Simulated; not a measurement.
# Polarisability and absorbance of two-dimensional MoSe2 (model structure), part 2 of 2

Wanted: the polarisability per area and the absorbance of a MoSe2 (model structure) sheet. The cell was made here by substitution or stacking, whether or not such a phase is known.

DFT, PBE, plane-wave PAW, default files, scalar-relativistic, independent-particle optical response without local fields.

So far. Step 3 (Ground state and bands): There is a gap, 1.45 eV on the path, so no carriers' term is needed.

### 4. Spectrum

The spectrum is a sum over vertical transitions between filled and empty bands at the fixed density, so many empty bands are needed.

This step: DFT, PBE, plane-wave PAW, default files, scalar-relativistic, independent-particle optical response without local fields.

File input.yaml:

```yaml
crystal:
  lattice:
    - [3.3197577464, 0.0, 0.0]
    - [4.9796366196, 2.8749945428, 0.0]
    - [0.0, 0.0, 18.34]
  atoms:
    - { symbol: Mo, position: [0.0, 0.6666666667, 0.5] }
    - { symbol: Se, position: [0.0, 0.0, 0.5910001356] }
    - { symbol: Se, position: [0.0, 0.0, 0.4089998644] }
kpoints:
  mp_grid: { grid: [16, 16, 1] }
scf:
  occupations: { method: fixed }
hamiltonian:
  xc: pbe
  pseudopotentials: { kind: paw }
output:
  optics:
    e_range: [0, 15]
    de: 0.05
    sigma: 0.05
    nscf_kmesh: { grid: [30, 30, 1] }
    bands: { spectra_wanted_up_to: 15 }
```

Started as:

```console
$ dft run input.yaml --threads 4 --pin off --max-ram 8192MiB --backend cpu --events-out ev --progress --plain --runs-dir out
```

Numbers of over 12 decimals in the logs are rounded to 6 here.

Output:

```text
[...]
Crystal: 3 atoms, lattice volume = 175.042 Å³
Basis set: ecut = 420 eV, 3457 PW (Γ)
Bands: 28, of which v1, the nominal top of the filled ones, is band 23 counted from 1 (22 counted from 0)
Symmetry: 12 space group operations
[...]
k-points: 30 of 256 (time reversal used)
[...]
SCF iter   1: F=—  HF=-15896.219887 eV  |F-HF|=—  |Δ(HF+E_count)|=         —  Δρ=2.88e-3  dr2=5.01e-3  ethr=1.77e-3  ⟨swp⟩=5.0  Hψ=3173  notcnv=0  defer=69
[...]
SCF iter  10: F=-15896.226743 eV  HF=-15896.226743 eV  |F-HF|=9.09e-12  |Δ(HF+E_count)|=  3.64e-12  Δρ=1.82e-8  dr2=7.46e-13  ethr=1.00e-12  ⟨swp⟩=12.1  Hψ=3520  notcnv=0
SCF 1 converged in 10 iterations: F = -15896.226743 eV  dr2 = 7.46e-13
[...]
output.optics: what the bands over the 62 summed would add to eps1, eps2 and the energy-loss function is held between a lower and an upper bound (8 Lanczos steps). eps1, eps2 and their loss function (loss_summed_bands) are given on every row as the summed bands alone make them. Along an axis, on a row where the two bounds hold the loss function to about 1 % of the greater of itself and 0.5 % of |1/eps|, its cell (loss_completed) is given, with the completed eps1 and eps2 that it is formed of (a cell that is left empty reads nan in the table and null in the record). The two bounds hold it so along every axis on all 301 rows up to 15.000 eV. [rest of the remark cut]
SCF converged after 10 iterations
Free energy (F): -15896.226743 eV
[...]
Internal energy: -15896.226743 eV  (E = F + TS)
E sigma→0 (E₀):  -15896.226743 eV
Fermi energy:    0.651156 eV
[...]
--- Band table (eV; the first three rows and the last of 30) ---
  k-point 0: bands = [... 19 lower, -1.1294, -0.4635, -0.4635, 0.4373, 3.5162, 3.5162, 3.7503, 3.7503, ... 1 higher]
  k-point 1: bands = [... 19 lower, -1.3157, -0.5521, -0.3562, 0.4215, 3.3492, 3.4952, 3.5991, 3.6686, ... 1 higher]
  k-point 2: bands = [... 19 lower, -1.2325, -0.7832, -0.2707, 0.3495, 3.0174, 3.0686, 3.4552, 3.8087, ... 1 higher]
  k-point 29: bands = [... 19 lower, -2.6761, -2.2418, -1.3791, 0.6512, 2.1831, 3.2907, 3.6765, 4.9907, ... 1 higher]
```

Wall time 58 s (4 threads of Intel Xeon Platinum 8259CL at 2.50GHz (Skylake/Cascade Lake), shared host); peak memory 1.9 GiB.

Numbers from this step:

| Item | Value |
| --- | --- |
| static polarisability along x | 8.470 Å |
| onset (0.5 % absorbance, or the direct gap if higher) | 1.449 eV |
| strongest absorbance peak | 2.367 eV |
| peak absorbance | 25.62 % |
| least direct gap on the mesh | 1.449 eV |
| bands summed | 62 |
| spectra valid up to | 21.12 eV |
| program's estimate of the k-sum error in Im epsilon | 0.07 % |
| electrons in the f-sum | 22.01 |

The absorbance of the free sheet, E ∥ x or y has structure finer than the step of the table below, so its rows give means over 0.5 eV, whole bins alone (the curve runs from 0 to 15 eV). Peaks (eV: height): 2.35: 25.2, 3.00: 24.2, 3.90: 23.0, 4.65: 18.2, 5.85: 18.9, 9.75: 18.3, 10.50: 16.3.

The absorbance of the free sheet, E ∥ x or y by photon energy; means over each step:

| photon energy (eV) | absorbance of the free sheet, E ∥ x or y (%) |
| --- | --- |
| 1.0 | 0 |
| 1.5 | 2.76 |
| 2.0 | 6.30 |
| 2.5 | 17.9 |
| 3.0 | 17.8 |
| 3.5 | 15.9 |
| 4.0 | 18.2 |
| 4.5 | 15.4 |
| 5.0 | 13.6 |
| 5.5 | 15.7 |
| 6.0 | 13.4 |
| 6.5 | 6.98 |
| 7.0 | 7.54 |
| 7.5 | 4.14 |
| 8.0 | 7.66 |
| 8.5 | 6.82 |
| 9.0 | 8.69 |
| 9.5 | 15.0 |
| 10.0 | 15.7 |
| 10.5 | 14.0 |
| 11.0 | 13.7 |
| 11.5 | 12.0 |
| 12.0 | 9.43 |
| 12.5 | 11.0 |
| 13.0 | 7.92 |
| 13.5 | 7.88 |
| 14.0 | 7.96 |
| 14.5 | 7.28 |

The Im polarisability per area, E ∥ x or y has structure finer than the step of the table below, so its rows give means over 0.5 eV, whole bins alone (the curve runs from 0 to 15 eV). Peaks (eV: height): 2.35: 23.5, 3.00: 17.2, 3.90: 12.3, 9.75: 3.64.

Table of Im polarisability per area, E ∥ x or y by photon energy; means over each step:

| photon energy (eV) | Im polarisability per area, E ∥ x or y (Å) |
| --- | --- |
| 1.0 | 0 |
| 1.5 | 2.86 |
| 2.0 | 5.30 |
| 2.5 | 14.7 |
| 3.0 | 11.6 |
| 3.5 | 8.71 |
| 4.0 | 8.98 |
| 4.5 | 6.40 |
| 5.0 | 4.98 |
| 5.5 | 5.35 |
| 6.0 | 4.18 |
| 6.5 | 1.84 |
| 7.0 | 1.84 |
| 7.5 | 0.909 |
| 8.0 | 1.64 |
| 8.5 | 1.35 |
| 9.0 | 1.67 |
| 9.5 | 2.94 |
| 10.0 | 2.96 |
| 10.5 | 2.46 |
| 11.0 | 2.28 |
| 11.5 | 1.88 |
| 12.0 | 1.37 |
| 12.5 | 1.57 |
| 13.0 | 1.05 |
| 13.5 | 0.999 |
| 14.0 | 0.976 |
| 14.5 | 0.853 |

Table of Re polarisability per area, E ∥ x or y by photon energy:

photon energy (eV), Re polarisability per area, E ∥ x or y (Å) and a bar from the least value:
```
      0.0        8.5 #####################
      0.5        8.8 #####################
      1.0        9.9 #######################
      1.5       13.9 ##############################
      2.0       13.3 #############################
      2.5       -1.6 ####
      3.0        5.5 ################
      3.5       -0.9 #####
      4.0       -3.2 ##
      4.5       -0.8 #####
      5.0       -1.8 ####
      5.5       -0.9 #####
      6.0       -4.1 
      6.5       -2.1 ###
      7.0       -1.6 ####
      7.5       -0.9 #####
      8.0       -0.6 ######
      8.5        0.2 #######
      9.0        0.4 #######
      9.5        0.0 #######
     10.0       -1.3 #####
     10.5       -1.0 #####
     11.0       -1.3 #####
     11.5       -1.8 ####
     12.0       -1.2 #####
     12.5       -1.0 #####
     13.0       -1.5 ####
     13.5       -1.1 #####
     14.0       -1.0 #####
     14.5       -1.1 #####
     15.0       -1.2 #####
```

### 5. Static response with local fields

Perturbation theory gives the static response with local fields and the functional's kernel, and it needs no empty bands.

This step: DFT, PBE, plane-wave PAW, default files, scalar-relativistic, static field response by perturbation theory with local fields.

input.yaml, the sections that differ from step 4:

```yaml
crystal:
  lattice:
    - [3.3197577464, 0.0, 0.0]
    - [4.9796366196, 2.8749945428, 0.0]
    - [0.0, 0.0, 18.34]
  atoms:
    - { symbol: Mo, position: [0.0, 0.6666666667, 0.5] }
    - { symbol: Se, position: [0.0, 0.0, 0.5910001356] }
    - { symbol: Se, position: [0.0, 0.0, 0.4089998644] }
  periodic: [true, true, false]
dielectric: {}
# kpoints, scf, hamiltonian: as in step 4
# output: removed
```

Output:

```text
[...]
Warning: crystal.symmetry: narrowed to the stabiliser of the run's FFT grids — unitary ops 12 → 6. A dielectric: run reduces its k-points by its symmetry operations and, unless it solves one direction alone, fills in the field directions that it does not solve by them, which is exact only for operations that map its FFT grids onto themselves: under any other, a row that it fills in would bear another direction's share of the grids' error, or an atom's Born charges a like atom's. Excluded: 6 operations. The run can therefore solve more perturbations, solve them on more k-points, or both, and cost more. [rest of the remark cut]
[...]
Crystal: 3 atoms, lattice volume = 290.869 Å³
Basis set: ecut = 420 eV, 5777 PW (Γ), exchange–correlation on 80×80×432 points (8 copies of the dense FFT grid, shifted against one another)
Bands: 28, of which v1, the nominal top of the filled ones, is band 23 counted from 1 (22 counted from 0)
Symmetry: 12 space group operations
k-points: 73 of 256 (irreducible under 2 space group operations, time reversal used)
[...]
SCF iter   1: F=—  HF=-15896.221150 eV  |F-HF|=—  |Δ(HF+E_count)|=         —  Δρ=2.23e-3  dr2=5.68e-3  ethr=1.77e-3  ⟨swp⟩=7.2  Hψ=9253  notcnv=0  defer=212
[...]
SCF iter   9: F=-15896.226718 eV  HF=-15896.226718 eV  |F-HF|=8.62e-10  |Δ(HF+E_count)|=  6.48e-10  Δρ=9.61e-8  dr2=2.09e-11  ethr=1.00e-12  ⟨swp⟩=19.2  Hψ=12160  notcnv=0
SCF 1 converged in 9 iterations: F = -15896.226718 eV  dr2 = 2.09e-11
[...]
DFPT response loops at Γ: preconditioner auto → none (the input reference at scf.mixing.eps_inf says where Resta's filter doesn't serve); β = 0.50; Broyden in place of MSR1
── the response to a field inside a basis, on 16×16×1 k-points: an SCF that follows is theirs, and a resumed run solves both again ──
Bands: 24, of which v1, the nominal top of the filled ones, is band 23 counted from 1 (22 counted from 0)
k-points: 72 of 256 (irreducible under 2 space group operations, time reversal used)
[...]
Eigensolver: Dense (72 Hₖ)
SCF iter   1: F=—  HF=-15896.213240 eV  |F-HF|=—  |Δ(HF+E_count)|=         —  Δρ=9.05e-5  dr2=5.07e-6  ethr=1.00e-1
[...]
SCF iter   5: F=-15896.213246 eV  HF=-15896.213246 eV  |F-HF|=3.31e-9  |Δ(HF+E_count)|=   1.16e-8  Δρ=1.50e-6  dr2=9.92e-9  ethr=4.30e-10
SCF 1 converged in 5 iterations: F = -15896.213246 eV  dr2 = 9.92e-9
[...]
SCF converged after 9 iterations
Free energy (F): -15896.226718 eV
[...]
Internal energy: -15896.226718 eV  (E = F + TS)
E sigma→0 (E₀):  -15896.226718 eV
Fermi energy:    -5.357994 eV
[...]
--- Band table (eV; the first three rows and the last of 73) ---
  k-point 0: bands = [... 19 lower, -7.1386, -6.4726, -6.4726, -5.5719, -2.4929, -2.4929, -2.2589, -2.2589, ... 1 higher]
  k-point 1: bands = [... 19 lower, -7.3248, -6.5612, -6.3653, -5.5876, -2.6600, -2.5140, -2.4100, -2.3405, ... 1 higher]
  k-point 2: bands = [... 19 lower, -7.2416, -6.7923, -6.2799, -5.6597, -2.9918, -2.9406, -2.5539, -2.2004, ... 1 higher]
  k-point 72: bands = [... 19 lower, -8.4195, -8.0909, -6.9576, -5.7338, -3.4818, -2.9566, -2.6635, -1.2404, ... 1 higher]
--- Dielectric response (ions clamped): 3 representative field directions + reference, inside a basis on a mesh of 256 k-points (Σ response iterations 15) ---
  ε∞ (high-frequency dielectric tensor):
        4.322067     0.000000     0.000000
        0.000000     4.322067     0.000000
        0.000000     0.000000     1.182822
  α∞ (the layer's polarisability for a field applied outside it; Å, Gaussian; ε∞ is over the cell's 30.476 Å):
        8.056625     0.000000     0.000000
        0.000000     8.056625     0.000000
        0.000000     0.000000     0.443378
  Born effective charges Z* (e; rows j = field, columns β = displacement):
    site 0:
        -1.76033   -0.00000   -0.00000
        -0.00000   -1.76033    0.00000
        -0.00000    0.00000   -0.10097
    site 1:
         0.88017    0.00000    0.00000
         0.00000    0.88017   -0.00000
         0.00000   -0.00000    0.05049
    site 2:
         0.88017    0.00000    0.00000
         0.00000    0.88017    0.00000
         0.00000    0.00000    0.05049
  Z* charge neutrality: 1.810e-3 e pre-enforcement
  solved inside a basis spanned on kpoints, on 16×16×1 k-points, its susceptibility summed on 20×16×1: ε∞ is read to err by 1.7e-2, Z* by 1.8e-2 e (field_mesh: kpoints solves on kpoints); Z* is corrected for what the basis lacks
```

Run time: 2.4 min. Hardware: 4 threads; peak memory 2.9 GiB; 9.1 min of CPU time.

Read-outs, printed or worked out from the files:

| Quantity | Value |
| --- | --- |
| static polarisability along x | 8.057 Å |

Polarisability per area with local fields (Å):

```
8.06 0.00 0.00
0.00 8.06 0.00
0.00 0.00 0.44
```

Diagonal elements. Born, by row:

| atom | Z*xx (e) | Z*yy (e) | Z*zz (e) |
| --- | --- | --- | --- |
| Mo1 | -1.76 | -1.76 | -0.101 |
| Se2 | 0.88 | 0.88 | 0.05 |
| Se3 | 0.88 | 0.88 | 0.05 |

The principal values of the polarisability per area with local fields are 0.44, 8.06 and 8.06 Å.

### 6. Summary of results

* gap on the path: 1.45 eV
* least direct gap on the path: 1.45 eV
* static polarisability along x: 8.47 Å
* onset (0.5 % absorbance, or the direct gap if higher): 1.45 eV
* strongest absorbance peak: 2.37 eV
* peak absorbance: 25.6 %
* static polarisability along x (static response with local fields): 8.06 Å

What this shows: At this level (PBE, independent particles) the MoSe2 sheet has a static in-plane polarisability of 8.47 Å (8.06 Å with local fields) and absorbs 12.0 % of green light at normal incidence. The gap on the path is direct, 1.45 eV. Lines 0.05 eV wide carry a tail of absorption under the direct gap, past the threshold already at 1.40 eV. In the base run the highest peak of the absorbance is 25.6 % of normally incident light, at 2.37 eV (E ∥ x, up to 15 eV). With local fields and the functional's kernel the static response is 8.06 against 8.47 for independent particles (-5 %). In the base spectrum excitons and phonon-assisted transitions are missing, and so are local fields; PBE gaps are as a rule too small, which pulls the onset down and the polarisability up. In the base run ε includes the program's bounded estimate of what the bands above those summed add. In the base run the cell is 18.3 Å high, and the in-plane polarisability is (ε − 1) times that height over 4π; a run in another cell uses its own height. Besides steps told in other documents, this task had 1 step that the program refused or didn't finish; those not told in a step above aren't shown.

[Logs are printed without paths, hosts, clocks, repeated set-up lines and the standing remarks that a program may print on its own settings, such as how far it seeks lower states.]

[Hosts, paths, dates, database ids (printed as entryN), source tags and the programs' standing remarks are cut or masked in the printed files.]
